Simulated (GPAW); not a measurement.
## NaCoO2: which magnetic order is lowest

Wanted: the moments of NaCoO2 and the energy of each order that was tried.

Program: GPAW 26.7.0. Level of theory: PBE with U = 3.5 eV on Co d; plane waves with GPAW's PAW setups, scalar-relativistic. Results are calculated unless marked as measured.

**1. The structure**

Symmetry: R-3m, No. 166, trigonal system. Conventional cell: a = 2.881 Å, b = 2.881 Å, c = 15.440 Å, α = 90.00°, β = 90.00°, γ = 120.00°. Na has 6 O at 2.30 Å nearest. Co has 6 O at 1.93 Å nearest. Nearest to O lie 3 Co at 1.93 Å and 3 Na at 2.30 Å. Farther neighbours and most contacts between anions are not listed.

The cell comes from a database of computed structures and need not be the stable phase.

**2. Start 1: ferro +**

Parallel moments need no larger cell; this start tests for a ferromagnetic state only. A Hubbard term is added for the open shell, at a value in common use.

The input, order1.py:

```python
import json
import numpy as np
from ase import Atoms
from ase.parallel import paropen, parprint
from gpaw import GPAW

atoms = Atoms(['Na', 'Co', 'O', 'O'],
    cell=[[1.44068458, 0.83177963, 5.14665514],
         [-1.44068458, 0.83177963, 5.14665514],
         [0.0, -1.66355926, 5.14665514]],
    scaled_positions=[[0.0, 0.0, 0.0],
         [0.5, 0.5, 0.5],
         [0.23059294, 0.23059294, 0.23059294],
         [0.76940706, 0.76940706, 0.76940706]],
    pbc=True,
    magmoms=[0.0, 3.0, 0.0, 0.0])
atoms.calc = GPAW(mode={'name': 'pw', 'ecut': 700},
    xc='PBE',
    kpts={'size': (10, 10, 10), 'gamma': True},
    occupations={'name': 'fermi-dirac', 'width': 0.05},
    convergence={'density': 1e-05, 'energy': 1e-05},
    maxiter=200,
    setups={'Co': ':d,3.5'},
    symmetry={'tolerance': 1e-4},
    txt='order1.txt')
e = atoms.get_potential_energy(force_consistent=True)
res = {'free_energy': e, 'energy_sigma0': atoms.get_potential_energy(), 'fermi_energy': atoms.calc.get_fermi_level()}
res['moments'] = atoms.get_magnetic_moments().tolist()
res['total'] = atoms.get_magnetic_moment()
parprint('site moments (muB):', np.round(res['moments'], 3))
parprint(f"total moment: {res['total']:.3f} muB")
parprint(f'free energy: {e:.6f} eV')
atoms.calc.write('order1.gpw')
with paropen('results.json', 'w') as f:
    json.dump(res, f)
```

On the command line:

```bash
OMP_NUM_THREADS=1 mpirun -n 4 gpaw python order1.py > order1.log
```

The program printed:

```text
UserWarning: The angles between your unit-cell vectors are 30.9, 30.9 and 30.9 degrees.  Results may be wrong!  Please Niggli-reduce your unit-cell so that the angles are closer to 90 degrees:

  from ase.build import niggli_reduce
  niggli_reduce(atoms)

UserWarning: The angles between your unit-cell vectors are 30.9, 30.9 and 30.9 degrees.  Results may be wrong!  Please Niggli-reduce your unit-cell so that the angles are closer to 90 degrees:

  from ase.build import niggli_reduce
  niggli_reduce(atoms)

UserWarning: The angles between your unit-cell vectors are 30.9, 30.9 and 30.9 degrees.  Results may be wrong!  Please Niggli-reduce your unit-cell so that the angles are closer to 90 degrees:

  from ase.build import niggli_reduce
  niggli_reduce(atoms)

UserWarning: The angles between your unit-cell vectors are 30.9, 30.9 and 30.9 degrees.  Results may be wrong!  Please Niggli-reduce your unit-cell so that the angles are closer to 90 degrees:

  from ase.build import niggli_reduce
  niggli_reduce(atoms)

site moments (muB): [0.017 3.132 0.261 0.261]
total moment: 4.000 muB
free energy: -22.663295 eV

--- order1.txt ---
Input parameters:
  mode=PW(ecut=700),
  convergence={'density': 1e-05, 'energy': 1e-05},
  kpts=MonkhorstPack(size=(10, 10, 10), gamma=True),
  maxiter=200,
  occupations=Occupations(name='fermi-dirac', width=0.05),
  setups={'Co': ':d,3.5'},
  symmetry=Symmetry(tolerance=0.0001),
  xc=XC(name='PBE')

Diagonalizing LCAO Hamiltonian
Converting LCAO to pw mode

       O

       Co

       O

       Na

Atoms  # Å, Bohr magnetons
|   | symbol |        x |        y |         z |    initial magnetic moments |
|---|--------|----------|----------|-----------|-----------------------------|
| 0 |     Na | 0.000000 | 0.000000 |  0.000000 | ( 0.0000,  0.0000,  0.0000) |
| 1 |     Co | 0.000000 | 0.000000 |  7.719983 | ( 0.0000,  0.0000,  3.0000) |
| 2 |      O | 0.000000 | 0.000000 |  3.560347 | ( 0.0000,  0.0000,  0.0000) |
| 3 |      O | 0.000000 | 0.000000 | 11.879618 | ( 0.0000,  0.0000,  0.0000) |

Unit cell  # Å
| periodic |         x |         y |        z |  lengths |    angles |
|----------|-----------|-----------|----------|----------|-----------|
|      yes |  1.440685 |  0.831780 | 5.146655 | 5.408834 | 30.895284 |
|      yes | -1.440685 |  0.831780 | 5.146655 | 5.408834 | 30.895284 |
|      yes |  0.000000 | -1.663559 | 5.146655 | 5.408834 | 30.895284 |

Number of symmetries: 12

BZ-sampling:
  Number of BZ points: 1000
  Number of IBZ points: 116

  Monkhorst-Pack size: [10, 10, 10]
  Monkhorst-Pack shift: [0.05, 0.05, 0.05]

K-points  # in reciprocal-cell coordinates
|     |                                coordinates |     weight |
|-----|--------------------------------------------|------------|
|   0 | (  0.00000000,   0.00000000,   0.00000000) | 0.00100000 |
|   1 | (  0.10000000,   0.00000000,  -0.10000000) | 0.00600000 |
|   2 | (  0.10000000,   0.00000000,   0.00000000) | 0.00600000 |
|   3 | (  0.10000000,   0.10000000,  -0.10000000) | 0.00600000 |
|   4 | (  0.10000000,   0.10000000,   0.00000000) | 0.00600000 |
|   5 | (  0.10000000,   0.10000000,   0.10000000) | 0.00200000 |
|   6 | (  0.20000000,  -0.10000000,  -0.10000000) | 0.00600000 |
|   7 | (  0.20000000,   0.00000000,  -0.20000000) | 0.00600000 |
|   8 | (  0.20000000,   0.00000000,  -0.10000000) | 0.01200000 |
|   9 | (  0.20000000,   0.00000000,   0.00000000) | 0.00600000 |
| ... |                                            |            |
| 115 | (  0.50000000,   0.50000000,   0.50000000) | 0.00100000 |

Plane wave coefficients: 1573
Cutoff: 700.0 eV

Spin-components: 2 (collinear spins)
Bands:           23
Projectors:      21
Spin-degeneracy: 1
Datatype:        complex128

Parallelization:
  kpt:    4
  domain: 1
  band:   1

Density:
  Valence electrons: 28.0
  Components: 2
  Grid points: [35 35 35]
  Charge: 0.0  # |e|

Potential:
  Grid points: [35 35 35]

species:
  Na:
    name:    Sodium
    Z:       11.0
    valence: 7
    core:    4
    charge:  0.0  # [|e|]
    compensation charges:
      type: gauss
      rc: 0.37  # [Å]
      lmax: 2
    cutoffs:
      filter: 2.17  # [Å]
      core: 2.59  # [Å]
    projectors
    | kind |    occ | energy [eV] | rcut [Å] |
    |------|--------|-------------|----------|
    |   3s |  1.000 |      -2.744 |    1.201 |
    |   2p |  6.000 |     -28.672 |    1.217 |
    |   3p |  0.000 |      -0.743 |    1.217 |
    |    s |        |      24.468 |    1.201 |
    |    d |        |       0.000 |    1.238 |

    Using partial waves for Na as LCAO basis

  Co:
    name:    Cobalt
    Z:       27.0
    valence: 9
    core:    18
    charge:  0.0  # [|e|]
    Hubbard: {U: 3.5,  # eV
              l: 2,
              scale: True}
    compensation charges:
      type: gauss
      rc: 0.32  # [Å]
      lmax: 2
    cutoffs:
      filter: 1.87  # [Å]
      core: 2.55  # [Å]
    projectors
    | kind |    occ | energy [eV] | rcut [Å] |
    |------|--------|-------------|----------|
    |   4s |  2.000 |      -5.469 |    1.005 |
    |   4p |  0.000 |      -1.277 |    1.058 |
    |   3d |  7.000 |      -8.205 |    1.005 |
    |    s |        |      21.742 |    1.005 |
    |    p |        |      25.934 |    1.058 |
    |    d |        |      19.007 |    1.005 |

    Using partial waves for Co as LCAO basis

  O:
    name:    Oxygen
    Z:       8.0
    valence: 6
    core:    2
    charge:  0.0  # [|e|]
    compensation charges:
      type: gauss
      rc: 0.21  # [Å]
      lmax: 2
    cutoffs:
      filter: 1.17  # [Å]
      core: 0.83  # [Å]
    projectors
    | kind |    occ | energy [eV] | rcut [Å] |
    |------|--------|-------------|----------|
    |   2s |  2.000 |     -23.961 |    0.688 |
    |   2p |  4.000 |      -9.029 |    0.598 |
    |    s |        |       3.251 |    0.688 |
    |    p |        |      18.182 |    0.598 |
    |    d |        |       0.000 |    0.619 |

    Using partial waves for O as LCAO basis

Reference energy: -46403.025006  # eV

eigensolver:
  PPCG
  Converge bands: occupied
  niter=2

density mixing:
  MSR1-Mixer
  Pratt-step length: 0.05
  Maximum mixing coefficient: 0.75
  Old densities: 10
  SVD Regularization: 0.005
  Good broyden scale: 1.0
  Trust region scale: 1.0
  Backstep threshold: 4.0
  History deletion threshold: 6.0
  Fourier metric: weight=20.0, sigma=0.015

occupation numbers:
  Fermi-Dirac:
    width: 0.0500  # eV

poisson solver:
  ecut: 5600.0  # eV

xc functional:
  name: PBE with 2 nearest neighbor stencil

convergence criteria:
- Maximum integral of absolute [dens]ity change: 1e-05 electrons / valence electron
- Maximum [total energy] change in last 3 cyles: 1e-05 eV / valence electron
- Maximum integral of absolute [eigenst]ate change: 4e-08 eV^2 / valence electron
maximum number of iterations: 200

SCF iterations
|iter     |      energy | eigst |  dens |  magmom |
|---------|-------------|-------|-------|---------|
|iter:   1|       0s |  -24.770022 | +0.04 |       |  +3.0066|
|iter:   2|       9s |  -23.722931 | -1.81 | -0.77 |  +3.0563|
|iter:   3|      18s |  -22.092406 | -0.87 | -0.82 |  +3.4920|
|iter:   4|      27s |  -22.156458 | -1.66 | -1.16 |  +3.4158|
|iter:   5|      36s |  -22.070872 | -2.02 | -1.21 |  +3.5944|
|iter:   6|      45s |  -22.406036 | -2.05 | -1.48 |  +3.9439|
|iter:   7|      54s |  -22.582225 | -3.11 | -1.92 |  +3.9596|
|iter:   8|      63s |  -22.657264 | -3.28 | -2.10 |  +3.9617|
|iter:   9|      72s |  -22.661931 | -4.04 | -2.42 |  +3.9839|
|iter:  10|      81s |  -22.662771 | -4.72 | -2.78 |  +3.9976|
|iter:  11|      90s |  -22.663286 | -5.28 | -3.23 |  +4.0017|
|iter:  12|      99s |  -22.663284 | -5.92 | -3.46 |  +4.0003|
|iter:  13|     108s |  -22.663294c| -7.10 | -4.08 |  +4.0005|
|iter:  14|     116s |  -22.663294c| -8.10c| -4.48 |  +4.0001|
|iter:  15|     120s |  -22.663294c| -7.97c| -4.99 |  +4.0000|
|iter:  16|     124s |  -22.663294c| -8.89c| -5.53c|  +4.0000|

Converged in 16 steps
Energy contributions relative to reference atoms: (reference = -46403.025006)

Energy contributions:
  Kinetic:          59.314647
  Coulomb:         -49.741548
  Zero:              0.281763
  External:          0.000000
  Xc:              -32.518155
  Entropy:          -0.000003
  Spinorbit:         0.000000
  ----------------------------
  Free energy:     -22.663295
  Extrapolated:    -22.663294

dipole moment: (-0.000000, -0.000000, -14.360307)  # |e|*Ang

Total magnetic moment: (0.000000, 0.000000, 3.999988)

Local magnetic moments
|        x |        y |        z |
|----------|----------|----------|
| 0.000000 | 0.000000 | 0.017074 |  # Na   0
| 0.000000 | 0.000000 | 3.132071 |  # Co   1
| 0.000000 | 0.000000 | 0.261307 |  # O    2
| 0.000000 | 0.000000 | 0.261307 |  # O    3

Fermi level: 6.898
Eigenvalues  # (at kpt = [0.000, 0.000, 0.000])
| band index |      eig [eV] | occ [0-1] |      eig [eV] | occ [0-1] |
|------------|---------------|-----------|---------------|-----------|
|          0 |       -16.011 |     1.000 |       -15.979 |     1.000 |
|        ... |               |           |               |           |
|          6 |        -1.706 |     1.000 |         2.029 |     1.000 |
|          7 |        -0.998 |     1.000 |         2.030 |     1.000 |
|          8 |         0.182 |     1.000 |         4.996 |     1.000 |
|          9 |         0.183 |     1.000 |         5.110 |     1.000 |
|         10 |         3.476 |     1.000 |         5.310 |     1.000 |
|         11 |         4.436 |     1.000 |         5.310 |     1.000 |
|         12 |         4.645 |     1.000 |         7.450 |     0.000 |
|         13 |         4.645 |     1.000 |         7.452 |     0.000 |
|         14 |         6.339 |     1.000 |         9.727 |     0.000 |
|         15 |         6.339 |     1.000 |         9.729 |     0.000 |
|         16 |        10.742 |     0.000 |        11.129 |     0.000 |
|         17 |        14.621 |     0.000 |        14.972 |     0.000 |
|         18 |        16.747 |     0.000 |        17.359 |     0.000 |
|         19 |        23.374 |     0.000 |        24.164 |     0.000 |
|         20 |        23.374 |     0.000 |        24.164 |     0.000 |
|         21 |        24.208 |     0.000 |        24.355 |     0.000 |
|         22 |        25.550 |     0.000 |        26.031 |     0.000 |

Gap: 1.054 eV
Transition (v -> c):
  (s=0, k=115, n=15, [0.50, 0.50, 0.50]) -> (s=1, k=0, n=12, [0.00, 0.00, 0.00])
Direct/indirect transitions are different
Direct gap: 1.061 eV
Transition at: (s=0->1, k=115, n=15, [0.50, 0.50, 0.50])
```

Run time: 2.4 min. Hardware: 4 MPI ranks of Arm Neoverse V2, shared host; peak memory 1.3 GiB; 9.6 min of CPU time.

The program warns that the cell vectors are strongly skewed. A reduced cell would be the safer input.

Spin moment in the augmentation sphere by atom:

| atom | spin moment in the augmentation sphere (μB) |
| --- | --- |
| Na1 | 0.02 |
| Co2 | 3.13 |
| O3 | 0.26 |
| O4 | 0.26 |

This step gave:

```yaml
magnetization: 4.000 μB
final_state: ferromagnetic
```

After 16 cycles the largest moment stands at 3.13 μB.

**3. Start 2: antiferro q=(0,1/2,1/2) +-**

Another pattern of signs weighs the neighbour shells otherwise.

The cell is doubled to 8 atoms to hold this order. Its mesh is chosen so that both cells sample the same points.

The input, order2.py:

```python
import json
import numpy as np
from ase import Atoms
from ase.parallel import paropen, parprint
from gpaw import GPAW

atoms = Atoms(['Na', 'Na', 'Co', 'Co', 'O', 'O', 'O', 'O'],
    cell=[[1.44068458, 0.83177963, 5.14665514],
         [-2.88136916, 1.66355926, 10.29331028],
         [-1.44068458, -0.83177963, 10.29331028]],
    scaled_positions=[[0.0, 0.0, 0.0],
         [0.0, 0.5, 0.0],
         [0.5, 0.0, 0.5],
         [0.5, 0.5, 0.5],
         [0.23059294, 0.0, 0.23059294],
         [0.23059294, 0.5, 0.23059294],
         [0.76940706, 0.0, 0.76940706],
         [0.76940706, 0.5, 0.76940706]],
    pbc=True,
    magmoms=[0.0, 0.0, 3.0, -3.0, 0.0, 0.0, 0.0, 0.0])
atoms.calc = GPAW(mode={'name': 'pw', 'ecut': 700},
    xc='PBE',
    kpts={'size': (10, 5, 10), 'gamma': True},
    occupations={'name': 'fermi-dirac', 'width': 0.05},
    convergence={'density': 1e-05, 'energy': 1e-05},
    maxiter=200,
    setups={'Co': ':d,3.5'},
    symmetry={'tolerance': 1e-4},
    txt='order2.txt')
e = atoms.get_potential_energy(force_consistent=True)
res = {'free_energy': e, 'energy_sigma0': atoms.get_potential_energy(), 'fermi_energy': atoms.calc.get_fermi_level()}
res['moments'] = atoms.get_magnetic_moments().tolist()
res['total'] = atoms.get_magnetic_moment()
parprint('site moments (muB):', np.round(res['moments'], 3))
parprint(f"total moment: {res['total']:.3f} muB")
parprint(f'free energy: {e:.6f} eV')
atoms.calc.write('order2.gpw')
with paropen('results.json', 'w') as f:
    json.dump(res, f)
```

On the command line:

```bash
OMP_NUM_THREADS=1 mpirun -n 4 gpaw python order2.py > order2.log
```

The program printed:

```text
UserWarning: The angles between your unit-cell vectors are 15.4, 27.1 and 30.9 degrees.  Results may be wrong!  Please Niggli-reduce your unit-cell so that the angles are closer to 90 degrees:

  from ase.build import niggli_reduce
  niggli_reduce(atoms)

UserWarning: The angles between your unit-cell vectors are 15.4, 27.1 and 30.9 degrees.  Results may be wrong!  Please Niggli-reduce your unit-cell so that the angles are closer to 90 degrees:

  from ase.build import niggli_reduce
  niggli_reduce(atoms)

UserWarning: The angles between your unit-cell vectors are 15.4, 27.1 and 30.9 degrees.  Results may be wrong!  Please Niggli-reduce your unit-cell so that the angles are closer to 90 degrees:

  from ase.build import niggli_reduce
  niggli_reduce(atoms)

UserWarning: The angles between your unit-cell vectors are 15.4, 27.1 and 30.9 degrees.  Results may be wrong!  Please Niggli-reduce your unit-cell so that the angles are closer to 90 degrees:

  from ase.build import niggli_reduce
  niggli_reduce(atoms)

--- order2.txt ---
Input parameters:
  mode=PW(ecut=700),
  convergence={'density': 1e-05, 'energy': 1e-05},
  kpts=MonkhorstPack(size=(10, 5, 10), gamma=True),
  maxiter=200,
  occupations=Occupations(name='fermi-dirac', width=0.05),
  setups={'Co': ':d,3.5'},
  symmetry=Symmetry(tolerance=0.0001),
  xc=XC(name='PBE')

Diagonalizing LCAO Hamiltonian
Converting LCAO to pw mode

        O

        Co

          O

        O

          Co

        Na

          O

          Na

Atoms  # Å, Bohr magnetons
|   | symbol |         x |        y |         z |    initial magnetic moments |
|---|--------|-----------|----------|-----------|-----------------------------|
| 0 |     Na |  0.000000 | 0.000000 |  0.000000 | ( 0.0000,  0.0000,  0.0000) |
| 1 |     Na | -1.440685 | 0.831780 |  5.146655 | ( 0.0000,  0.0000,  0.0000) |
| 2 |     Co |  0.000000 | 0.000000 |  7.719983 | ( 0.0000,  0.0000,  3.0000) |
| 3 |     Co | -1.440685 | 0.831780 | 12.866638 | ( 0.0000,  0.0000, -3.0000) |
| 4 |      O |  0.000000 | 0.000000 |  3.560347 | ( 0.0000,  0.0000,  0.0000) |
| 5 |      O | -1.440685 | 0.831780 |  8.707002 | ( 0.0000,  0.0000,  0.0000) |
| 6 |      O |  0.000000 | 0.000000 | 11.879618 | ( 0.0000,  0.0000,  0.0000) |
| 7 |      O | -1.440685 | 0.831780 | 17.026274 | ( 0.0000,  0.0000,  0.0000) |

Number of symmetries: 2

BZ-sampling:
  Number of BZ points: 500
  Number of IBZ points: 252

  Monkhorst-Pack size: [10, 5, 10]
  Monkhorst-Pack shift: [0.05, 0.0, 0.05]

Plane wave coefficients: 3135
Cutoff: 700.0 eV

Spin-components: 2 (collinear spins)
Bands:           38
Projectors:      42
Spin-degeneracy: 1
Datatype:        complex128

Parallelization:
  kpt:    4
  domain: 1
  band:   1

Density:
  Valence electrons: 56.0
  Components: 2
  Grid points: [35 70 64]
  Charge: 0.0  # |e|

Potential:
  Grid points: [35 70 64]

[... setups left out ...]
Reference energy: -92806.050011  # eV

convergence criteria:
- Maximum integral of absolute [dens]ity change: 1e-05 electrons / valence electron
- Maximum [total energy] change in last 3 cyles: 1e-05 eV / valence electron
- Maximum integral of absolute [eigenst]ate change: 4e-08 eV^2 / valence electron
maximum number of iterations: 200

SCF iterations
|iter     |      energy | eigst |  dens |  magmom |
|---------|-------------|-------|-------|---------|
|iter:   1|       0s |  -49.195017 | +0.05 |       |  +0.0000|
|iter:   2|      99s |  -47.226615 | -1.52 | -0.80 |  +0.0000|
|iter:   3|     198s |  -44.523289 | -0.62 | -0.85 |  -0.0000|
|iter:   4|     297s |  -44.770612 | -1.38 | -1.20 |  +0.0000|
|iter:   5|     396s |  -45.013037 | -1.65 | -1.27 |  +0.0000|
|iter:   6|     493s |  -45.465502 | -1.79 | -1.59 |  +0.0000|
```

Elapsed: 13 min, on 4 MPI ranks; peak memory 3.7 GiB.

The run was cut off at its time limit.

The skewed cell forces a large grid; a reduced cell would run far faster.

(Part 1 of 2 ends here.)

[Logs and program files are shortened in this print: banners, set-up blocks, solver, clock and traceback lines can be left out without a mark of their own.]

[Logs are printed without paths, hosts, clocks, repeated set-up lines and the standing remarks that a program may print on its own settings, such as how far it seeks lower states.]

[Hosts, paths, dates, database ids (printed as entryN), source tags and the programs' standing remarks are cut or masked in the printed files.]

[Where a cell is said to come from a database of computed structures, the database is the Materials Project.]
